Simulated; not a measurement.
# Angle-resolved view of trilayer T-SnO2, part 2 of 4

How far below the vacuum do the levels of trilayer T-SnO2 lie, and where along the normal do they sit?

DFT, r2SCAN, plane-wave PAW, default files, scalar-relativistic (the session's first sound run).

So far: The structure; The crystal that the slab is cut from.

### 3. Relaxation

System of this step: SnO2. The cell holds 9 atoms: 6 O and 3 Sn. Its edges and angles: a = 3.231 Å, b = 3.231 Å, c = 27.822 Å, α = 90.0°, β = 90.0°, γ = 120.0°. It derives from SnO2. How the cell was made: sheets cut from a layered crystal; 3 sheets. Regions: L1, 1 atom (1 O); L2, 1 atom (1 Sn); L3, 1 atom (1 O); mid, 3 atoms (2 O and 1 Sn); rest, 3 atoms (2 O and 1 Sn). Vacuum lies along c.

Levels and vacuum steps follow bond lengths, so the atoms are relaxed first. A dispersion term is on, which sets the spacing of the sheets.

The input, input.yaml:

```yaml
crystal:
  lattice:
    - [3.230575617, 0.0, 0.0]
    - [-1.615287808, 2.797760553, 0.0]
    - [0.0, 0.0, 27.8221658511]
  atoms:
    - { symbol: O, position: [0.333333333, 0.666666667, 0.730430764] }
    - { symbol: Sn, position: [0.0, 0.0, 0.693920237] }
    - { symbol: O, position: [0.666666667, 0.333333333, 0.657409711] }
    - { symbol: O, position: [0.666666667, 0.333333333, 0.536510527] }
    - { symbol: Sn, position: [0.0, 0.0, 0.5] }
    - { symbol: O, position: [0.333333333, 0.666666667, 0.463489473] }
    - { symbol: O, position: [0.333333333, 0.666666667, 0.342590289] }
    - { symbol: Sn, position: [0.0, 0.0, 0.306079763] }
    - { symbol: O, position: [0.666666667, 0.333333333, 0.269569236] }
kpoints:
  mp_grid: { grid: [6, 6, 1] }
scf:
  occupations: { method: fermi_dirac, width: 0.02 }
  n_extra_bands: 9
hamiltonian:
  xc: r2scan
  pseudopotentials: { kind: paw }
  dispersion: d3bj
output:
  forces: true
  write_potential: true
  volumetric_format: []
relax:
  f_tol: 0.03
  max_steps: 45
```

Command:

```bash
$ dft run input.yaml --threads 4 --pin off --max-ram 8192MiB --backend cpu --events-out ev --progress --plain --runs-dir out
```

Numbers of over 12 decimals in the logs are rounded to 6 here.

Log:

```text
Warning: the engine holds no damping parameters fitted to this dispersion correction and functional, so the run takes those fitted to r2scan beside the three-body term, which d3bj leaves out (hamiltonian.dispersion, under Limitations)
[...]
Crystal: 9 atoms, lattice volume = 251.467 Å³
Basis set: ecut = 500 eV, 6347 PW (Γ), exchange–correlation on 96×96×864 points (64 copies of the dense FFT grid, shifted against one another)
Bands: 48, of which v1, the nominal top of the filled ones, is band 39 counted from 1 (38 counted from 0)
Symmetry: 12 space group operations
[...]
k-points: 7 of 36
[...]
SCF iter   1: F=—  HF=-21526.798011 eV  |F-HF|=—  |Δ(HF+E_count)|=         —  Δρ=6.98e-3  dr2=1.06e-1  dr2_τ=3.33e-1  ethr=1.77e-3  ⟨swp⟩=8.7  Hψ=1606  notcnv=0
[...]
SCF iter   6: F=-21526.952312 eV  HF=-21526.952315 eV  |F-HF|=3.19e-6  |Δ(HF+E_count)|=   4.64e-6  Δρ=5.05e-5  dr2=6.60e-6  dr2_τ=4.33e-7  ethr=2.88e-8  ⟨swp⟩=14.4  Hψ=3680  notcnv=0
SCF 1 converged in 6 iterations: F = -21526.952312 eV  dr2 = 6.60e-6
[...]
relax step   1: F+E_penalty+E_count = -21526.95231194 eV  Δ(F+E_penalty+E_count) = +0.000e0 eV  max|allowed force component| = 6.310e-1 eV/Å  Δτ_max = 0.0000 Å  (6 SCF iters, dr2 threshold 2.25e-5 eV, accepted)
[...]
iter 1 solved again at ethr=4.46e-4 eV; its pass at ethr=3.10e-3 eV (dr2=3.48e-1 eV) is discarded
[...]
SCF iter   7: F=-21527.038540 eV  HF=-21527.038539 eV  |F-HF|=8.70e-7  |Δ(HF+E_count)|=   2.70e-6  Δρ=2.55e-5  dr2=6.26e-7  dr2_τ=1.18e-7  ethr=3.19e-8  ⟨swp⟩=13.9  Hψ=3518  notcnv=0
SCF 2 converged in 7 iterations: F = -21527.038540 eV  dr2 = 6.26e-7
[...]
relax step   2: F+E_penalty+E_count = -21527.03853995 eV  Δ(F+E_penalty+E_count) = -8.623e-2 eV  max|allowed force component| = 1.248e-1 eV/Å  Δτ_max = 0.1477 Å  (7 SCF iters, dr2 threshold 2.49e-5 eV, accepted)
SCF iter   1: F=—  HF=-21526.945728 eV  |F-HF|=—  |Δ(HF+E_count)|=         —  Δρ=1.04e-2  dr2=1.22e-1  dr2_τ=1.09e0  ethr=2.16e-3  ⟨swp⟩=4.1  Hψ=840  notcnv=0  defer=4
[...]
SCF iter   7: F=-21527.044121 eV  HF=-21527.044121 eV  |F-HF|=1.39e-7  |Δ(HF+E_count)|=   1.96e-6  Δρ=1.72e-5  dr2=3.33e-7  dr2_τ=4.73e-8  ethr=1.25e-9  ⟨swp⟩=11.1  Hψ=3107  notcnv=0
SCF 3 converged in 7 iterations: F = -21527.044121 eV  dr2 = 3.33e-7
relax step   3: F+E_penalty+E_count = -21527.04412139 eV  Δ(F+E_penalty+E_count) = -5.581e-3 eV  max|allowed force component| = 1.465e-2 eV/Å  Δτ_max = 0.0824 Å  (7 SCF iters, dr2 threshold 9.74e-7 eV, accepted)
[...]
relax step   4: F+E_penalty+E_count = -21527.04412150 eV  Δ(F+E_penalty+E_count) = -1.066e-7 eV  max|allowed force component| = 1.463e-2 eV/Å  Δτ_max = 0.0000 Å  (2 SCF iters, accepted)
SCF iter   1: F=—  HF=-21526.927066 eV  |F-HF|=—  |Δ(HF+E_count)|=         —  Δρ=9.70e-3  dr2=1.05e-1  dr2_τ=9.52e-1  ethr=1.36e-3  ⟨swp⟩=5.1  Hψ=998  notcnv=0  defer=10
[...]
SCF iter   8: F=-21527.044981 eV  HF=-21527.044981 eV  |F-HF|=6.89e-9  |Δ(HF+E_count)|=   1.99e-7  Δρ=4.31e-6  dr2=2.95e-8  dr2_τ=3.88e-9  ethr=1.28e-10  ⟨swp⟩=11.9  Hψ=2800  notcnv=0
SCF 5 converged in 8 iterations: F = -21527.044981 eV  dr2 = 2.95e-8
[...]
relax step   5: F+E_penalty+E_count = -21527.04498112 eV  Δ(F+E_penalty+E_count) = -8.596e-4 eV  max|allowed force component| = 1.348e-2 eV/Å  Δτ_max = 0.0719 Å  (8 SCF iters, accepted)
NSCF: frozen V_eff on 7 k-points
the band table was solved once a step of the walk had ended and its energy, with any forces and stress, was formed, with the checks that follow a solve (2065 applications of the Hamiltonian). They found nothing against the state; the energy, forces and stress were not computed again (output.eigenvalues in the input reference)
[...]
SCF iter   2: F=-21527.044981 eV  HF=-21527.044981 eV  |F-HF|=5.66e-9  |Δ(HF+E_count)|=   1.18e-8  Δρ=1.91e-6  dr2=4.69e-9  dr2_τ=9.47e-10  ethr=3.75e-11  ⟨swp⟩=9.9  Hψ=2367  notcnv=0
SCF 6 converged in 2 iterations: F = -21527.044981 eV  dr2 = 4.69e-9
[...]
WARN: The output density's exchange-correlation potential varies sharply where the density is thin. Do not read a vacuum level from v_tot or v_xc, or from such a field of the output density. On a cell that repeats whose density bears no net charge and no dipole along the vacuum's axis use v_es (v_loc + v_h of the components); under efield.dipole_correction with no amplitude use v_es + v_field, which holds any externa [...]
SCF converged after 2 iterations
Free energy (F): -21527.044981 eV
[...]
Internal energy: -21527.044981 eV  (E = F + TS)
E sigma→0 (E₀):  -21527.044981 eV
Fermi energy:    0.297332 eV
[...]
--- Forces (eV/Å), atoms counted from 1 ---
  atom   1  O      0.00000000     0.00000000    -0.00982026
  atom   2  Sn    -0.00000000    -0.00000000     0.00093063
  atom   3  O     -0.00000000    -0.00000000     0.01077143
  atom   4  O     -0.00000000     0.00000000    -0.01347110
  atom   5  Sn    -0.00000000    -0.00000000     0.00000000
  atom   6  O      0.00000000     0.00000000     0.01347110
  atom   7  O     -0.00000000     0.00000000    -0.01077143
  atom   8  Sn     0.00000000     0.00000000    -0.00093063
  atom   9  O      0.00000000    -0.00000000     0.00982026
  max |Σ_I F_I| component: 3.71e-17 eV/Å
--- Band table (eV; the first three rows and the last of 7) ---
  k-point 0: bands = [... 35 lower, -2.0447, -2.0447, -1.8736, -1.6005, 1.6417, 1.9529, 2.2683, 5.0979, ... 5 higher]
  k-point 1: bands = [... 35 lower, -1.7755, -1.6551, -1.4631, -1.2743, 2.9448, 3.1489, 3.3615, 5.8210, ... 5 higher]
  k-point 2: bands = [... 35 lower, -1.6158, -1.5390, -1.3547, -1.1856, 4.6359, 4.7078, 4.7791, 6.4416, ... 5 higher]
  k-point 6: bands = [... 35 lower, -1.3581, -1.3581, -1.1791, -1.1791, 5.9223, 5.9326, 5.9416, 8.8005, ... 5 higher]
--- Relaxed structure (5 steps of the walk, 5 accepted, 0 SCFs on fresh bases) ---
  F+E_penalty+E_count = -21527.04498112 eV   max|allowed force component| = 1.348e-2 eV/Å
  atoms:
    - { symbol: O, position: [0.333333, 0.666667, 0.720146] }
    - { symbol: Sn, position: [0, 5.559950556486846e-18, 0.685198] }
    - { symbol: O, position: [0.666667, 0.333333, 0.650287] }
    - { symbol: O, position: [0.666667, 0.333333, 0.534906] }
    - { symbol: Sn, position: [0, 0, 0.500000] }
    - { symbol: O, position: [0.333333, 0.666667, 0.465094] }
    - { symbol: O, position: [0.333333, 0.666667, 0.349713] }
    - { symbol: Sn, position: [0, -5.5599505564847704e-18, 0.314802] }
    - { symbol: O, position: [0.666667, 0.333333, 0.279854] }
```

It took 16 s on 4 threads of Arm Neoverse V2, shared host; peak memory 1.2 GiB; 60 s of CPU time.

The steps of the relaxation:

| step | energy less that of the first step (eV) | largest force component (eV/Å) |
| --- | --- | --- |
| 1 | 0.0000 | 0.6310 |
| 2 | -0.0862 | 0.1248 |
| 3 | -0.0918 | 0.0146 |
| 4 | -0.0918 | 0.0146 |
| 5 | -0.0927 | 0.0135 |

The run keeps the 12 symmetry operations that it works with, so distortions that break them were not tested.

The atoms that moved most (Å):

| atom | dx | dy | dz | length |
| --- | --- | --- | --- | --- |
| O1 | 0.000 | 0.000 | -0.286 | 0.286 |
| O9 | 0.000 | 0.000 | 0.286 | 0.286 |
| Sn2 | 0.000 | 0.000 | -0.243 | 0.243 |
| Sn8 | 0.000 | 0.000 | 0.243 | 0.243 |
| O3 | 0.000 | 0.000 | -0.198 | 0.198 |
| O7 | 0.000 | 0.000 | 0.198 | 0.198 |
| O4 | 0.000 | 0.000 | -0.045 | 0.045 |
| O6 | 0.000 | 0.000 | 0.045 | 0.045 |

The relaxed structure:

```cif
data_structure
_symmetry_space_group_name_H-M 'P 1'
_symmetry_Int_Tables_number 1
_cell_length_a 3.2306
_cell_length_b 3.2306
_cell_length_c 27.8222
_cell_angle_alpha 90.000
_cell_angle_beta 90.000
_cell_angle_gamma 120.000
_cell_volume 251.47
loop_
_atom_site_label
_atom_site_type_symbol
_atom_site_fract_x
_atom_site_fract_y
_atom_site_fract_z
_atom_site_occupancy
O1 O 0.33333 0.66667 0.72015 1
Sn2 Sn 0.00000 0.00000 0.68520 1
O3 O 0.66667 0.33333 0.65029 1
O4 O 0.66667 0.33333 0.53491 1
Sn5 Sn 0.00000 0.00000 0.50000 1
O6 O 0.33333 0.66667 0.46509 1
O7 O 0.33333 0.66667 0.34971 1
Sn8 Sn 0.00000 0.00000 0.31480 1
O9 O 0.66667 0.33333 0.27985 1
```

A gap read on the k-mesh alone can miss the band edges.

Numbers from this step:

| Property | Result |
| --- | --- |
| free energy | -21527.0450 eV |
| Fermi energy | 0.2973 eV |
| symmetry operations | 12 |
| gap on the k-mesh | 2.740 eV |
| ionisation potential, upper face | 8.451 eV |
| upper vacuum level less the lowest empty level (Kohn–Sham affinity) | 5.712 eV |
| ionisation potential, lower face | 8.451 eV |

The relaxation ends 10 meV an atom lower, with a largest force component of 0.013 eV/Å.

### 4. Layer-resolved bands, DOS and potential

This is the main run. States are solved along the surface zone's path and weighed by where they lie along the normal, since photoemission sees the top layers.

The input, input.yaml:

```yaml
crystal:
  lattice:
    - [3.2305756169, -3.0e-10, 0.0]
    - [-1.6152878082, 2.7977605532, 0.0]
    - [0.0, 0.0, 27.8221658511]
  atoms:
    - { symbol: O, position: [0.3333333333, 0.6666666667, 0.7201463087] }
    - { symbol: Sn, position: [0.0, 0.0, 0.6851977379] }
    - { symbol: O, position: [0.6666666667, 0.3333333333, 0.6502866122] }
    - { symbol: O, position: [0.6666666667, 0.3333333333, 0.5349061788] }
    - { symbol: Sn, position: [0.0, 0.0, 0.5] }
    - { symbol: O, position: [0.3333333333, 0.6666666667, 0.4650938212] }
    - { symbol: O, position: [0.3333333333, 0.6666666667, 0.3497133878] }
    - { symbol: Sn, position: [0.0, 0.0, 0.3148022621] }
    - { symbol: O, position: [0.6666666667, 0.3333333333, 0.2798536913] }
kpoints:
  mp_grid: { grid: [12, 12, 1] }
scf:
  occupations: { method: fermi_dirac, width: 0.02 }
  n_extra_bands: 9
hamiltonian:
  xc: r2scan
  pseudopotentials: { kind: paw }
output:
  forces: true
  write_potential: true
  volumetric_format: []
  efg: { contact_densities: true }
  dos:
    projected: true
    de: 0.05
    e_range: [-30, 12]
    method: { smearing: { sigma: 0.12, scheme: gaussian } }
  eigenstates:
    kpoints:
      - [0.33333333, 0.33333333, 0.0]
      - [0.31666667, 0.31666667, 0.0]
      - [0.3, 0.3, 0.0]
      - [0.28333333, 0.28333333, 0.0]
      - [0.26666667, 0.26666667, 0.0]
      - [0.25, 0.25, 0.0]
      # [... 40 more points ...]
      - [0.36666667, 0.26666667, 0.0]
      - [0.35, 0.3, 0.0]
    e_range: [-8.0, 6.0]
    unfold:
      supercell_matrix: [[1, 0, 0], [0, 1, 0], [0, 0, 1]]
      layers:
        axis: 3
        edges: [0.136083, 0.407403, 0.407503, 0.592496, 0.592596, 0.863916]
```

Log:

```text
[...]
Crystal: 9 atoms, lattice volume = 251.467 Å³
Basis set: ecut = 500 eV, 6347 PW (Γ), exchange–correlation on 96×96×864 points (64 copies of the dense FFT grid, shifted against one another)
Bands: 48, of which v1, the nominal top of the filled ones, is band 39 counted from 1 (38 counted from 0)
Symmetry: 12 space group operations
[...]
k-points: 19 of 144
[...]
SCF iter   1: F=—  HF=-21526.267365 eV  |F-HF|=—  |Δ(HF+E_count)|=         —  Δρ=6.99e-3  dr2=1.02e-1  dr2_τ=3.66e-1  ethr=1.77e-3  ⟨swp⟩=8.9  Hψ=4322  notcnv=0
[...]
SCF iter   8: F=-21526.440374 eV  HF=-21526.440374 eV  |F-HF|=2.62e-9  |Δ(HF+E_count)|=   6.76e-8  Δρ=1.50e-6  dr2=4.47e-9  dr2_τ=5.37e-10  ethr=1.28e-10  ⟨swp⟩=23.3  Hψ=8807  notcnv=0
SCF 1 converged in 8 iterations: F = -21526.440374 eV  dr2 = 4.47e-9
[...]
SCF converged after 8 iterations
Free energy (F): -21526.440374 eV
[...]
Internal energy: -21526.440374 eV  (E = F + TS)
E sigma→0 (E₀):  -21526.440374 eV
Fermi energy:    0.312724 eV
[...]
--- Forces (eV/Å), atoms counted from 1 ---
  atom   1  O     -0.00000000     0.00000000    -0.00128753
  atom   2  Sn     0.00000000    -0.00000000     0.03388877
  atom   3  O      0.00000000    -0.00000000     0.01823180
  atom   4  O      0.00000000    -0.00000000    -0.01629811
  atom   5  Sn    -0.00000000     0.00000000     0.00000000
  atom   6  O     -0.00000000     0.00000000     0.01629811
  atom   7  O     -0.00000000     0.00000000    -0.01823180
  atom   8  Sn    -0.00000000     0.00000000    -0.03388877
  atom   9  O      0.00000000    -0.00000000     0.00128753
  max |Σ_I F_I| component: 1.84e-17 eV/Å
[...]
atom   1  O  V_zz =    -7.357526   η = 0.0000   by run symmetry: allowed
            electrostatic potential = -616.133047 V   contact ρ = 2153.492443 e/Å³
  atom   2  Sn V_zz =   +13.579709   η = 0.0000   by run symmetry: allowed
            electrostatic potential = -8163.372228 V   contact ρ = 1235454.375932 e/Å³
  atom   3  O  V_zz =    -7.467946   η = 0.0000   by run symmetry: allowed
            electrostatic potential = -616.131408 V   contact ρ = 2153.557736 e/Å³
  atom   4  O  V_zz =    -7.459218   η = 0.0000   by run symmetry: allowed
            electrostatic potential = -616.132677 V   contact ρ = 2153.561300 e/Å³
  atom   5  Sn V_zz =   +13.603491   η = 0.0000   by run symmetry: allowed
            electrostatic potential = -8163.369901 V   contact ρ = 1235454.378185 e/Å³
  atom   6  O  V_zz =    -7.459218   η = 0.0000   by run symmetry: allowed
            electrostatic potential = -616.132677 V   contact ρ = 2153.561300 e/Å³
  atom   7  O  V_zz =    -7.467946   η = 0.0000   by run symmetry: allowed
            electrostatic potential = -616.131408 V   contact ρ = 2153.557736 e/Å³
  atom   8  Sn V_zz =   +13.579709   η = 0.0000   by run symmetry: allowed
            electrostatic potential = -8163.372228 V   contact ρ = 1235454.375932 e/Å³
  atom   9  O  V_zz =    -7.357526   η = 0.0000   by run symmetry: allowed
            electrostatic potential = -616.133047 V   contact ρ = 2153.492443 e/Å³
--- Band table (eV; the first three rows and the last of 19) ---
  k-point 0: bands = [... 35 lower, -2.0454, -2.0454, -1.8742, -1.6011, 1.6413, 1.9524, 2.2679, 5.0974, ... 5 higher]
  k-point 1: bands = [... 35 lower, -1.9253, -1.8000, -1.6286, -1.4281, 2.0396, 2.3131, 2.5948, 5.3149, ... 5 higher]
  k-point 2: bands = [... 35 lower, -1.7762, -1.6557, -1.4638, -1.2749, 2.9443, 3.1483, 3.3610, 5.8205, ... 5 higher]
  k-point 18: bands = [... 35 lower, -1.3587, -1.3587, -1.1797, -1.1797, 5.9217, 5.9320, 5.9411, 8.8000, ... 5 higher]
```

Wall time 20 s (4 threads); peak memory 1.3 GiB; 76 s of CPU time.

Numbers from this step:

| Property | Result |
| --- | --- |
| free energy | -21526.4404 eV |
| Fermi energy | 0.3127 eV |
| gap on the k-mesh | 2.712 eV |
| ionisation potential, upper face | 8.425 eV |
| ionisation potential, lower face | 8.425 eV |

A(k,E), total over k along the path and E. Zero: valence-band maximum.

Ten even steps from '_' (0.1 eV⁻¹) to '@' (10.5 eV⁻¹), each cell a mean:
```
____________..::__________________::..______________________
________________::..____________::..________________________
________________..::..______..::..__________________________
__________________..::......::..____________________________
______________________..::::..______________________________
____________________________________________________________
____________________________________________________________
____________________________________________________________
____________________________________________________________
................____________________........................
++++====--------------::::::::----========++++++++++++++++++
..::::----====++++****##%%##**++++====--------------::::....
________..--========++%%@@@@**====----------------::..______
____..::--::....::==**==::--**++--::........____..::--..____
::::--......::--====..______..--==----..______________::::::
::::....::--::----..____________::--------::::......____..::
--------::::--::__..::::--::::..__..--::..::::::------------
======----::..__..::::......::::::____::--::::....::--++++==
____....______::::______________::::______..::::::::....____
____________::::__________________..::______________________
________..::..______________________..::..__________________
__....::::______________________________::--::::..........__
```
Columns: k along the path (Å⁻¹) from 0 to 3.07; rows upwards: E (eV) from -6.32 to 5.24.

A(k,E), top over k along the path and E. Zero: valence-band maximum.

Values in eV⁻¹, 12 rows by 16 columns, each cell a mean:
```
0.02 0.03 0.05 0.29 0.58 0.10 0.06 0.07 0.30 0.63 0.14 0.06 0.05 0.04 0.03 0.02
0.02 0.02 0.02 0.04 0.31 0.61 0.25 0.42 0.60 0.09 0.03 0.03 0.03 0.02 0.02 0.02
0.02 0.02 0.02 0.03 0.05 0.29 0.68 0.51 0.10 0.04 0.03 0.03 0.03 0.02 0.02 0.02
0.04 0.04 0.04 0.04 0.05 0.07 0.10 0.08 0.06 0.04 0.04 0.04 0.04 0.04 0.04 0.04
0.12 0.12 0.11 0.10 0.10 0.10 0.11 0.10 0.10 0.11 0.11 0.11 0.11 0.11 0.12 0.12
1.39 1.23 1.03 0.92 0.85 0.72 0.53 0.63 0.86 1.03 1.14 1.19 1.20 1.21 1.29 1.39
0.45 0.64 1.03 1.59 1.84 2.21 3.16 2.62 1.78 1.42 1.30 1.32 1.34 1.08 0.61 0.44
0.36 0.79 0.82 0.64 1.12 1.66 1.04 1.43 1.61 0.99 0.54 0.38 0.33 0.55 0.82 0.37
0.94 0.76 0.91 1.08 0.95 0.37 0.47 0.40 0.59 1.16 1.01 0.85 0.79 0.64 0.45 0.90
1.53 1.23 0.92 0.62 0.58 0.77 0.58 0.68 0.76 0.38 0.78 0.87 0.79 1.04 1.48 1.55
0.16 0.19 0.23 0.67 0.45 0.09 0.06 0.07 0.20 0.73 0.35 0.26 0.39 0.31 0.20 0.16
0.26 0.51 0.77 0.30 0.05 0.03 0.03 0.03 0.04 0.11 0.64 0.71 0.49 0.43 0.33 0.25
```
Columns: k along the path (Å⁻¹) from 0 to 3.07; rows upwards: E (eV) from -6.32 to 5.24.

(Part 2 of 4 ends here.)

[Logs are printed without paths, hosts, clocks, repeated set-up lines and the standing remarks that a program may print on its own settings, such as how far it seeks lower states.]

[Hosts, paths, dates, database ids (printed as entryN), source tags and the programs' standing remarks are cut or masked in the printed files.]

[Maps of the electrostatic potential energy from the program leave out the sawtooth potential of an applied field or a dipole correction, so their vacuum need not be flat; work functions include it.]
